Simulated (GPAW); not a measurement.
An input for GPAW 26.7.0 (SrCl2 (Fm-3m)):

```python
import json
import numpy as np
from gpaw.mpi import world
from gpaw.response.g0w0 import G0W0

gw = G0W0('full.gpw',
    filename='gw',
    kpts=[0, 5],
    bands=(10, 14),
    ecut=65,
    nbands=101,
    integrate_gamma='WS',
    frequencies={'type': 'nonlinear', 'domega0': 0.3, 'omega2': 5.0},
    eta=0.05,
    nblocksmax=True)
gw.calculate()
res = {mode: {k: v for k, v in r.items() if k != 'sigma_eskwn'}
       for mode, r in gw.all_results.items()}

if world.rank == 0:
    with open('result.json', 'w') as f:
        json.dump(res, f, default=lambda x: x.tolist())
```

```sh
mpirun -n 4 gpaw python run.py
```

The stored states that it reads are on a 4×4×4 mesh. It takes space group Fm-3m (No. 225, cubic). Conventional cell: a = 6.977 Å, b = 6.977 Å, c = 6.977 Å, α = 90.00°, β = 90.00°, γ = 90.00°. Nearest to Sr lie 8 Cl at 3.02 Å. Nearest to Cl lie 4 Sr at 3.02 Å. Farther neighbours and most contacts between anions are not listed.

Question: Estimate wall time and host memory on 4 MPI ranks of Arm Neoverse V1, shared host.

It took 33 s; on shared hardware allow 17 s to 66 s. Peak host memory was 1.2 GiB.

The screening grows as filled bands × empty bands × pairs of k points, times the square of the screening basis for the matrix.

[Paths, hosts, dates, memory and timing lines, banners, echoed tables and standing remarks are left out of the program output.]

[Logs are printed without paths, hosts, clocks, repeated set-up lines and the standing remarks that a program may print on its own settings, such as how far it seeks lower states.]

[Runs of the session that timed out or met a known fault of the program may be left out.]

[Hosts, paths, dates, database ids (printed as entryN), source tags and the programs' standing remarks are cut or masked in the printed files.]
